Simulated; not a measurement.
# GaP under biaxial strain, [001] free, part 2 of 3

How do the gap, the valleys and the masses of GaP change in a film strained to its substrate, grown along [001]? The cell was relaxed beforehand at this level; its volume lies 0.1 % over that of the starting entry.

DFT r2SCAN, spin-orbit coupling, plane waves, PAW; PAW set soft_1.

So far, gap (eV): step 4 (band edges, strain +0 %) 1.82; step 6 (strain -0.005) 1.76; step 8 (strain 0.005) 1.75.

## (10) Band edges, strain -1 %

input.yaml

```yaml
crystal:
  lattice:
    - [0.0, 2.6984911513, 2.7486982859]
    - [2.6984911513, 0.0, 2.7486982859]
    - [2.6984911513, 2.6984911513, 0.0]
  atoms:
    - { symbol: Ga, position: [0.0, 0.0, 0.0] }
    - { symbol: P, position: [0.75, 0.75, 0.75] }
kpoints:
  mp_grid: { grid: [8, 8, 8] }
hamiltonian:
  xc: r2scan
  pseudopotentials: { kind: paw_fr, paw: { folder: soft_1 } }
scf:
  occupations: { method: gaussian, width: 0.01 }
  n_extra_bands: 16
output:
  eigenvalues: true
  eigenstates:
    kpoints:
      - [0.0, 0.4257782, 0.4257782]
      - [0.0, 0.429214025, 0.429214025]
      - [0.003435826, 0.4257782, 0.429214025]
      - [0.003499751, 0.429277951, 0.4257782]
      - [0.002429496, 0.428207695, 0.430637191]
      - [-0.002429496, 0.428207695, 0.4257782]
      - [0.002474698, 0.430682393, 0.428207695]
      - [-0.002474698, 0.425732998, 0.428207695]
      [... 257 more points cut here ...]
magnetization:
  noncollinear: true
  spin_orbit: true
checkpoint:
  read: start.run
  write: ck
  compress: false
  write_wavefunctions: false
  write_every: 100000
```

On the command line:

```bash
$ dft run input.yaml --threads 4 --pin off --max-ram 9216MiB --backend cpu --events-out ev --progress --plain --runs-dir out
```

Numbers of over 12 decimals in the logs are rounded to 6 here.

What it wrote:

```text
[...]
Crystal: 2 atoms, lattice volume = 40.031 Å³
Basis set: ecut = 500 eV, 975 PW (Γ), exchange–correlation on 120×120×120 points (64 copies of the dense FFT grid, shifted against one another)
Bands: 34, of which v1, the nominal top of the filled ones, is band 18 counted from 1 (17 counted from 0)
Symmetry: 8 space group operations + 8 with time reversal
[...]
k-point 0: bands = [... 14 lower, 7.0518, 7.0518, 7.0906, 7.0906, 9.4900, 9.4900, 11.0856, 11.0856, ... 12 higher]
  k-point 1: bands = [... 14 lower, 6.7289, 6.7298, 6.8359, 6.8388, 9.9821, 9.9826, 11.4972, 11.5145, ... 12 higher]
  k-point 2: bands = [... 14 lower, 6.2524, 6.2534, 6.3915, 6.3949, 9.6085, 9.6102, 12.0481, 12.0505, ... 12 higher]
  k-point 58: bands = [... 14 lower, 4.2603, 4.2603, 4.2835, 4.2835, 9.0058, 9.0058, 9.2365, 9.2365, ... 12 higher]
[key lines of the parts left out:]
SCF converged after 3 iterations
Magnetization: |M| = 0.0000 μB,  M = (+0.0000, +0.0000, +0.0000) μB
Free energy (F): -4547.771155 eV
Fermi energy:    7.969089 eV
```

Run time: 57 s. Hardware: 4 threads of AMD EPYC (Zen 3), shared host; peak memory 0.8 GiB.

Principal masses from central differences at 0.008 and 0.03 1/Å; none where several bands meet, where no mass tensor could be fitted or where the gap at the point is too small for a parabola; none for the valence maximum, since another band lies close below it and the curvature changes within a few kT or between the two step lengths. Band extrema:

```tsv
band	point	k1	k2	k3	valleys in the zone	degeneracy	E - E_VBM (eV)	direct gap there (eV)	m1 (m_e)	m2 (m_e)	m3 (m_e)	DOS mass of one valley (m_e)	conductivity mass (m_e)	non-parabolicity (1/eV)
conduction	Γ-X	0	0.4258	0.4258	4	2	1.706	4.54	0.224	0.226	1.01	0.371	0.304	-
conduction	Γ-X	0.4309	0.4309	0	2	2	1.875	4.598	0.224	0.224	1.16	0.388	0.307	-
conduction	L	0	0.5	0	4	2	2.009	3.174	0.133	0.149	1.76	0.326	0.203	-
conduction	Γ	0	0	0	1	2	2.399	2.399	0.136	0.137	0.137	0.136	0.136	-
valence	Γ	0	0	0	1	2	0	2.399	-	-	-	-	-	-
```

The gap is 1.706 eV, -113 meV against the first member of the series.

## (11) Cell, strain +1 %

The cell differs from the one that the last finished run ended in (c 3.816 → 3.893 Å, α 60.3 → 59.7°, β 60.3 → 59.7°, γ 59.4 → 60.6°; other edges change by under 0.2 %).

input.yaml, the sections that differ from step 10:

```yaml
crystal:
  lattice:
    - [0.0, 2.753006124, 2.7027989894]
    - [2.753006124, 0.0, 2.7027989894]
    - [2.753006124, 2.753006124, 0.0]
  atoms:
    - { symbol: Ga, position: [0.0, 0.0, 0.0] }
    - { symbol: P, position: [0.75, 0.75, 0.75] }
scf:
  occupations: { method: gaussian, width: 0.02 }
output:
  forces: true
  stress: true
  eigenvalues: true
# kpoints, hamiltonian, magnetization: as in step 10
# checkpoint: removed
```

What it wrote:

```text
[...]
Crystal: 2 atoms, lattice volume = 40.969 Å³
Basis set: ecut = 500 eV, 1017 PW (Γ), exchange–correlation on 120×120×120 points (64 copies of the dense FFT grid, shifted against one another)
Bands: 26, of which v1, the nominal top of the filled ones, is band 18 counted from 1 (17 counted from 0)
Symmetry: 8 space group operations + 8 with time reversal
[...]
k-point 0: bands = [... 14 lower, 6.7244, 6.7244, 6.8124, 6.8124, 8.9916, 8.9916, 10.7991, 10.7991, ... 4 higher]
  k-point 1: bands = [... 14 lower, 6.4458, 6.4467, 6.5491, 6.5520, 9.5555, 9.5558, 11.1934, 11.2173, ... 4 higher]
  k-point 2: bands = [... 14 lower, 5.9847, 5.9860, 6.1174, 6.1208, 9.2300, 9.2316, 11.7436, 11.7453, ... 4 higher]
  k-point 58: bands = [... 14 lower, 3.8744, 3.8744, 3.8972, 3.8972, 8.5785, 8.5785, 8.7154, 8.7154, ... 4 higher]
[key lines of the parts left out:]
SCF converged after 7 iterations
Magnetization: |M| = 0.0000 μB,  M = (+0.0000, +0.0000, +0.0000) μB
Free energy (F): -4547.771324 eV
Fermi energy:    7.671511 eV
P = ⅓ Tr σ = -0.9874 GPa (-9.874 kbar)
```

It took 13 s on 4 threads; peak memory 0.7 GiB.

With a free strain of -0.84 %, built into this cell, the stress on the free axis is gone.

## (12) Band edges, strain +1 %

input.yaml, the sections that differ from step 11:

```yaml
scf:
  occupations: { method: gaussian, width: 0.01 }
  n_extra_bands: 16
output:
  eigenvalues: true
  eigenstates:
    kpoints:
      - [0.0, 0.427972322, 0.427972322]
      - [0.0, 0.431477559, 0.431477559]
      - [0.003505236, 0.427972322, 0.431477559]
      - [0.003441311, 0.431413633, 0.427972322]
      - [0.002478576, 0.430450899, 0.432929475]
      - [-0.002478576, 0.430450899, 0.427972322]
      - [0.002433374, 0.432884273, 0.430450899]
      - [-0.002433374, 0.428017525, 0.430450899]
      [... 257 more points cut here ...]
checkpoint:
  read: start.run
  write: ck
  compress: false
  write_wavefunctions: false
  write_every: 100000
# crystal, kpoints, hamiltonian, magnetization: as in step 11
```

What it wrote:

```text
[...]
Crystal: 2 atoms, lattice volume = 40.969 Å³
Basis set: ecut = 500 eV, 1017 PW (Γ), exchange–correlation on 120×120×120 points (64 copies of the dense FFT grid, shifted against one another)
Bands: 34, of which v1, the nominal top of the filled ones, is band 18 counted from 1 (17 counted from 0)
Symmetry: 8 space group operations + 8 with time reversal
[...]
k-point 0: bands = [... 14 lower, 6.7244, 6.7244, 6.8124, 6.8124, 8.9916, 8.9916, 10.7991, 10.7991, ... 12 higher]
  k-point 1: bands = [... 14 lower, 6.4459, 6.4468, 6.5491, 6.5520, 9.5556, 9.5558, 11.1934, 11.2173, ... 12 higher]
  k-point 2: bands = [... 14 lower, 5.9847, 5.9860, 6.1174, 6.1209, 9.2300, 9.2316, 11.7436, 11.7453, ... 12 higher]
  k-point 58: bands = [... 14 lower, 3.8744, 3.8744, 3.8972, 3.8972, 8.5785, 8.5785, 8.7154, 8.7154, ... 12 higher]
[key lines of the parts left out:]
SCF converged after 3 iterations
Magnetization: |M| = 0.0000 μB,  M = (+0.0000, +0.0000, +0.0000) μB
Free energy (F): -4547.771324 eV
Fermi energy:    7.671598 eV
```

The job ended after 54 s (4 threads; peak memory 0.81 GiB; 3.5 min of CPU time).

Principal masses from central differences at 0.008 and 0.03 1/Å; none where several bands meet, where no mass tensor could be fitted or where the gap at the point is too small for a parabola. Band extrema:

```tsv
band	point	k1	k2	k3	valleys in the zone	degeneracy	E - E_VBM (eV)	direct gap there (eV)	m1 (m_e)	m2 (m_e)	m3 (m_e)	DOS mass of one valley (m_e)	conductivity mass (m_e)	non-parabolicity (1/eV)
conduction	Γ-X	0	0.428	0.428	4	2	1.842	4.53	0.225	0.228	1.06	0.379	0.307	-
conduction	Γ-X	0.4209	0.4209	0	2	2	1.673	4.476	0.226	0.226	0.939	0.363	0.303	-
conduction	L	0	0.5	0	4	2	1.919	3.067	0.133	0.146	1.75	0.324	0.201	-
conduction	Γ	0	0	0	1	2	2.179	2.179	0.127	0.127	0.128	0.127	0.127	-
valence	Γ	0	0	0	1	2	0	2.179	0.128	0.339	0.339	0.245	0.218	-
```

The gap is 1.673 eV, -147 meV against the first member of the series.

## (13) Cell, strain -1.5 %

The cell differs from the one that the last finished run ended in (c 3.893 → 3.797 Å, α 59.7 → 60.5°, β 59.7 → 60.5°, γ 60.6 → 59.1°; other edges change by under 0.2 %).

input.yaml, the sections that differ from step 12:

```yaml
crystal:
  lattice:
    - [0.0, 2.6848624081, 2.7601731101]
    - [2.6848624081, 0.0, 2.7601731101]
    - [2.6848624081, 2.6848624081, 0.0]
  atoms:
    - { symbol: Ga, position: [0.0, 0.0, 0.0] }
    - { symbol: P, position: [0.75, 0.75, 0.75] }
scf:
  occupations: { method: gaussian, width: 0.02 }
output:
  forces: true
  stress: true
  eigenvalues: true
# kpoints, hamiltonian, magnetization: as in step 12
# checkpoint: removed
```

What it wrote:

```text
[...]
Crystal: 2 atoms, lattice volume = 39.793 Å³
Basis set: ecut = 500 eV, 975 PW (Γ), exchange–correlation on 120×120×120 points (64 copies of the dense FFT grid, shifted against one another)
Bands: 26, of which v1, the nominal top of the filled ones, is band 18 counted from 1 (17 counted from 0)
Symmetry: 8 space group operations + 8 with time reversal
[...]
k-point 0: bands = [... 14 lower, 7.1437, 7.1437, 7.1874, 7.1874, 9.6162, 9.6162, 11.1604, 11.1604, ... 4 higher]
  k-point 1: bands = [... 14 lower, 6.7832, 6.7844, 6.9325, 6.9352, 10.0896, 10.0905, 11.5698, 11.5939, ... 4 higher]
  k-point 2: bands = [... 14 lower, 6.2934, 6.2946, 6.4933, 6.4964, 9.7003, 9.7031, 12.1215, 12.1249, ... 4 higher]
  k-point 58: bands = [... 14 lower, 4.3625, 4.3625, 4.3857, 4.3857, 9.1196, 9.1196, 9.3714, 9.3714, ... 4 higher]
[key lines of the parts left out:]
SCF converged after 7 iterations
Magnetization: |M| = 0.0000 μB,  M = (+0.0000, +0.0000, +0.0000) μB
Free energy (F): -4547.766166 eV
Fermi energy:    8.037017 eV
P = ⅓ Tr σ = 1.5975 GPa (15.975 kbar)
```

Elapsed: 15 s, on 4 threads; peak memory 0.68 GiB.

With a free strain of +1.26 %, built into this cell, the stress on the free axis is gone.

## (14) Band edges, strain -1.5 %

input.yaml, the sections that differ from step 13:

```yaml
scf:
  occupations: { method: gaussian, width: 0.01 }
  n_extra_bands: 16
output:
  eigenvalues: true
  eigenstates:
    kpoints:
      - [0.0, 0.425392616, 0.425392616]
      - [0.0, 0.428811089, 0.428811089]
      - [0.003418473, 0.425392616, 0.428811089]
      - [0.003514362, 0.428906978, 0.425392616]
      - [0.002417225, 0.427809842, 0.430227067]
      - [-0.002417225, 0.427809842, 0.425392616]
      - [0.002485029, 0.430294871, 0.427809842]
      - [-0.002485029, 0.425324813, 0.427809842]
      [... 310 more points cut here ...]
checkpoint:
  read: start.run
  write: ck
  compress: false
  write_wavefunctions: false
  write_every: 100000
# crystal, kpoints, hamiltonian, magnetization: as in step 13
```

What it wrote:

```text
[...]
Crystal: 2 atoms, lattice volume = 39.793 Å³
Basis set: ecut = 500 eV, 975 PW (Γ), exchange–correlation on 120×120×120 points (64 copies of the dense FFT grid, shifted against one another)
Bands: 34, of which v1, the nominal top of the filled ones, is band 18 counted from 1 (17 counted from 0)
Symmetry: 8 space group operations + 8 with time reversal
[...]
k-point 0: bands = [... 14 lower, 7.1438, 7.1438, 7.1874, 7.1874, 9.6162, 9.6162, 11.1604, 11.1604, ... 12 higher]
  k-point 1: bands = [... 14 lower, 6.7832, 6.7845, 6.9326, 6.9352, 10.0896, 10.0906, 11.5698, 11.5939, ... 12 higher]
  k-point 2: bands = [... 14 lower, 6.2934, 6.2947, 6.4933, 6.4964, 9.7003, 9.7031, 12.1215, 12.1249, ... 12 higher]
  k-point 58: bands = [... 14 lower, 4.3625, 4.3625, 4.3858, 4.3858, 9.1196, 9.1196, 9.3714, 9.3714, ... 12 higher]
[key lines of the parts left out:]
SCF converged after 3 iterations
Magnetization: |M| = 0.0000 μB,  M = (+0.0000, +0.0000, +0.0000) μB
Free energy (F): -4547.766166 eV
Fermi energy:    8.037132 eV
```

Wall time 65 s (4 threads); peak memory 0.86 GiB; 4.2 min of CPU time.

Principal masses from central differences at 0.008 and 0.03 1/Å; none where several bands meet, where no mass tensor could be fitted or where the gap at the point is too small for a parabola; further search points (duplicates, points on the flank of a listed extremum, points without a mass tensor) are left out; none for the valence maximum, since another band lies close below it and the curvature changes within a few kT or between the two step lengths. Band extrema:

```tsv
band	point	k1	k2	k3	valleys in the zone	degeneracy	E - E_VBM (eV)	direct gap there (eV)	m1 (m_e)	m2 (m_e)	m3 (m_e)	DOS mass of one valley (m_e)	conductivity mass (m_e)	non-parabolicity (1/eV)
conduction	Γ-X	0	0.4254	0.4254	4	2	1.648	4.539	0.223	0.227	0.996	0.369	0.303	-
conduction	Γ-X	0.4343	0.4343	0	2	2	1.901	4.628	0.224	0.224	1.26	0.398	0.308	-
conduction	L	0	0.5	0	4	2	1.997	3.15	0.13	0.154	1.74	0.327	0.203	-
conduction	Γ	0	0	0	1	2	2.429	2.429	0.137	0.139	0.139	0.139	0.139	-
valence	Γ	0	0	0	1	2	0	2.429	-	-	-	-	-	-
```

The gap is 1.648 eV, -171 meV against the first member of the series.

## (15) Cell, strain +1.5 %

The cell differs from the one that the last finished run ended in (a 3.851 → 3.859 Å, b 3.851 → 3.859 Å, c 3.797 → 3.913 Å, α 60.5 → 59.5°, β 60.5 → 59.5°, γ 59.1 → 60.9°).

input.yaml, the sections that differ from step 14:

```yaml
crystal:
  lattice:
    - [0.0, 2.7666348672, 2.6907645484]
    - [2.7666348672, 0.0, 2.6907645484]
    - [2.7666348672, 2.7666348672, 0.0]
  atoms:
    - { symbol: Ga, position: [0.0, 0.0, 0.0] }
    - { symbol: P, position: [0.75, 0.75, 0.75] }
scf:
  occupations: { method: gaussian, width: 0.02 }
output:
  forces: true
  stress: true
  eigenvalues: true
# kpoints, hamiltonian, magnetization: as in step 14
# checkpoint: removed
```

What it wrote:

```text
[...]
Crystal: 2 atoms, lattice volume = 41.192 Å³
Basis set: ecut = 500 eV, 1017 PW (Γ), exchange–correlation on 120×120×120 points (64 copies of the dense FFT grid, shifted against one another)
Bands: 26, of which v1, the nominal top of the filled ones, is band 18 counted from 1 (17 counted from 0)
Symmetry: 8 space group operations + 8 with time reversal
[...]
k-point 0: bands = [... 14 lower, 6.6401, 6.6401, 6.7760, 6.7760, 8.8732, 8.8732, 10.7320, 10.7320, ... 4 higher]
  k-point 1: bands = [... 14 lower, 6.3620, 6.3631, 6.5033, 6.5061, 9.4542, 9.4544, 11.1114, 11.1490, ... 4 higher]
  k-point 2: bands = [... 14 lower, 5.8962, 5.8978, 6.0823, 6.0856, 9.1370, 9.1393, 11.6672, 11.6694, ... 4 higher]
  k-point 58: bands = [... 14 lower, 3.7842, 3.7842, 3.8070, 3.8070, 8.4799, 8.4799, 8.5907, 8.5907, ... 4 higher]
[key lines of the parts left out:]
SCF converged after 7 iterations
Magnetization: |M| = 0.0000 μB,  M = (+0.0000, +0.0000, +0.0000) μB
Free energy (F): -4547.766733 eV
Fermi energy:    7.594223 eV
P = ⅓ Tr σ = -1.4423 GPa (-14.423 kbar)
```

Run time: 14 s. Hardware: 4 threads; peak memory 0.69 GiB.

With a free strain of -1.28 %, built into this cell, the stress on the free axis is gone.

## (16) Band edges, strain +1.5 %

input.yaml, the sections that differ from step 15:

```yaml
scf:
  occupations: { method: gaussian, width: 0.01 }
  n_extra_bands: 16
output:
  eigenvalues: true
  eigenstates:
    kpoints:
      - [0.0, 0.42874009, 0.42874009]
      - [0.0, 0.432262679, 0.432262679]
      - [0.003522589, 0.42874009, 0.432262679]
      - [0.003425988, 0.432166078, 0.42874009]
      - [0.002490847, 0.431230937, 0.433721783]
      - [-0.002490847, 0.431230937, 0.42874009]
      - [0.002422539, 0.433653476, 0.431230937]
      - [-0.002422539, 0.428808398, 0.431230937]
      [... 257 more points cut here ...]
checkpoint:
  read: start.run
  write: ck
  compress: false
  write_wavefunctions: false
  write_every: 100000
# crystal, kpoints, hamiltonian, magnetization: as in step 15
```

What it wrote:

```text
[...]
Crystal: 2 atoms, lattice volume = 41.192 Å³
Basis set: ecut = 500 eV, 1017 PW (Γ), exchange–correlation on 120×120×120 points (64 copies of the dense FFT grid, shifted against one another)
Bands: 34, of which v1, the nominal top of the filled ones, is band 18 counted from 1 (17 counted from 0)
Symmetry: 8 space group operations + 8 with time reversal
[...]
k-point 0: bands = [... 14 lower, 6.6402, 6.6402, 6.7761, 6.7761, 8.8732, 8.8732, 10.7320, 10.7320, ... 12 higher]
  k-point 1: bands = [... 14 lower, 6.3620, 6.3632, 6.5034, 6.5061, 9.4542, 9.4544, 11.1114, 11.1490, ... 12 higher]
  k-point 2: bands = [... 14 lower, 5.8962, 5.8978, 6.0823, 6.0856, 9.1370, 9.1393, 11.6672, 11.6694, ... 12 higher]
  k-point 58: bands = [... 14 lower, 3.7843, 3.7843, 3.8070, 3.8070, 8.4799, 8.4799, 8.5907, 8.5907, ... 12 higher]
[key lines of the parts left out:]
SCF converged after 3 iterations
Magnetization: |M| = 0.0000 μB,  M = (+0.0000, +0.0000, +0.0000) μB
Free energy (F): -4547.766733 eV
Fermi energy:    7.594313 eV
```

It took 49 s on 4 threads; peak memory 0.81 GiB; 3.2 min of CPU time.

Principal masses from central differences at 0.008 and 0.03 1/Å; none where several bands meet, where no mass tensor could be fitted or where the gap at the point is too small for a parabola. Band extrema:

```tsv
band	point	k1	k2	k3	valleys in the zone	degeneracy	E - E_VBM (eV)	direct gap there (eV)	m1 (m_e)	m2 (m_e)	m3 (m_e)	DOS mass of one valley (m_e)	conductivity mass (m_e)	non-parabolicity (1/eV)
conduction	Γ-X	0	0.4287	0.4287	4	2	1.849	4.524	0.225	0.229	1.08	0.382	0.308	-
conduction	Γ-X	0.419	0.419	0	2	2	1.593	4.445	0.228	0.228	0.92	0.362	0.304	-
conduction	L	0	0.5	0	4	2	1.86	2.996	0.13	0.149	1.73	0.322	0.2	-
conduction	Γ	0	0	0	1	2	2.097	2.097	0.125	0.125	0.126	0.125	0.125	-
valence	Γ	0	0	0	1	2	0	2.097	0.123	0.346	0.346	0.245	0.216	-
```

The gap is 1.593 eV, -226 meV against the first member of the series.

## (17) Cell, strain -2 %

The cell differs from the one that the last finished run ended in (a 3.859 → 3.849 Å, b 3.859 → 3.849 Å, c 3.913 → 3.778 Å, α 59.5 → 60.6°, β 59.5 → 60.6°, γ 60.9 → 58.8°).

input.yaml, the sections that differ from step 16:

```yaml
crystal:
  lattice:
    - [0.0, 2.6712336649, 2.7715934486]
    - [2.6712336649, 0.0, 2.7715934486]
    - [2.6712336649, 2.6712336649, 0.0]
  atoms:
    - { symbol: Ga, position: [0.0, 0.0, 0.0] }
    - { symbol: P, position: [0.75, 0.75, 0.75] }
scf:
  occupations: { method: gaussian, width: 0.02 }
output:
  forces: true
  stress: true
  eigenvalues: true
# kpoints, hamiltonian, magnetization: as in step 16
# checkpoint: removed
```

What it wrote:

```text
[...]
Crystal: 2 atoms, lattice volume = 39.553 Å³
Basis set: ecut = 500 eV, 975 PW (Γ), exchange–correlation on 120×120×120 points (64 copies of the dense FFT grid, shifted against one another)
Bands: 26, of which v1, the nominal top of the filled ones, is band 18 counted from 1 (17 counted from 0)
Symmetry: 8 space group operations + 8 with time reversal
[...]
k-point 0: bands = [... 14 lower, 7.2407, 7.2407, 7.2866, 7.2866, 9.7434, 9.7434, 11.2371, 11.2371, ... 4 higher]
  k-point 1: bands = [... 14 lower, 6.8382, 6.8397, 7.0327, 7.0352, 10.1977, 10.1991, 11.6443, 11.6745, ... 4 higher]
  k-point 2: bands = [... 14 lower, 6.3344, 6.3358, 6.5987, 6.6017, 9.7911, 9.7949, 12.1963, 12.2004, ... 4 higher]
  k-point 58: bands = [... 14 lower, 4.4671, 4.4671, 4.4904, 4.4904, 9.2365, 9.2365, 9.5083, 9.5083, ... 4 higher]
[key lines of the parts left out:]
SCF converged after 7 iterations
Magnetization: |M| = 0.0000 μB,  M = (+0.0000, +0.0000, +0.0000) μB
Free energy (F): -4547.759070 eV
Fermi energy:    8.107211 eV
P = ⅓ Tr σ = 2.1650 GPa (21.650 kbar)
```

Elapsed: 14 s, on 4 threads; peak memory 0.68 GiB; 50 s of CPU time.

With a free strain of +1.68 %, built into this cell, the stress on the free axis is gone.

[end of part 2 of 3]

[Launcher and loader lines and one remark on files are left out of these logs.]

[Logs are printed without paths, hosts, clocks, repeated set-up lines and the standing remarks that a program may print on its own settings, such as how far it seeks lower states.]

[Hosts, paths, dates, database ids (printed as entryN), source tags and the programs' standing remarks are cut or masked in the printed files.]
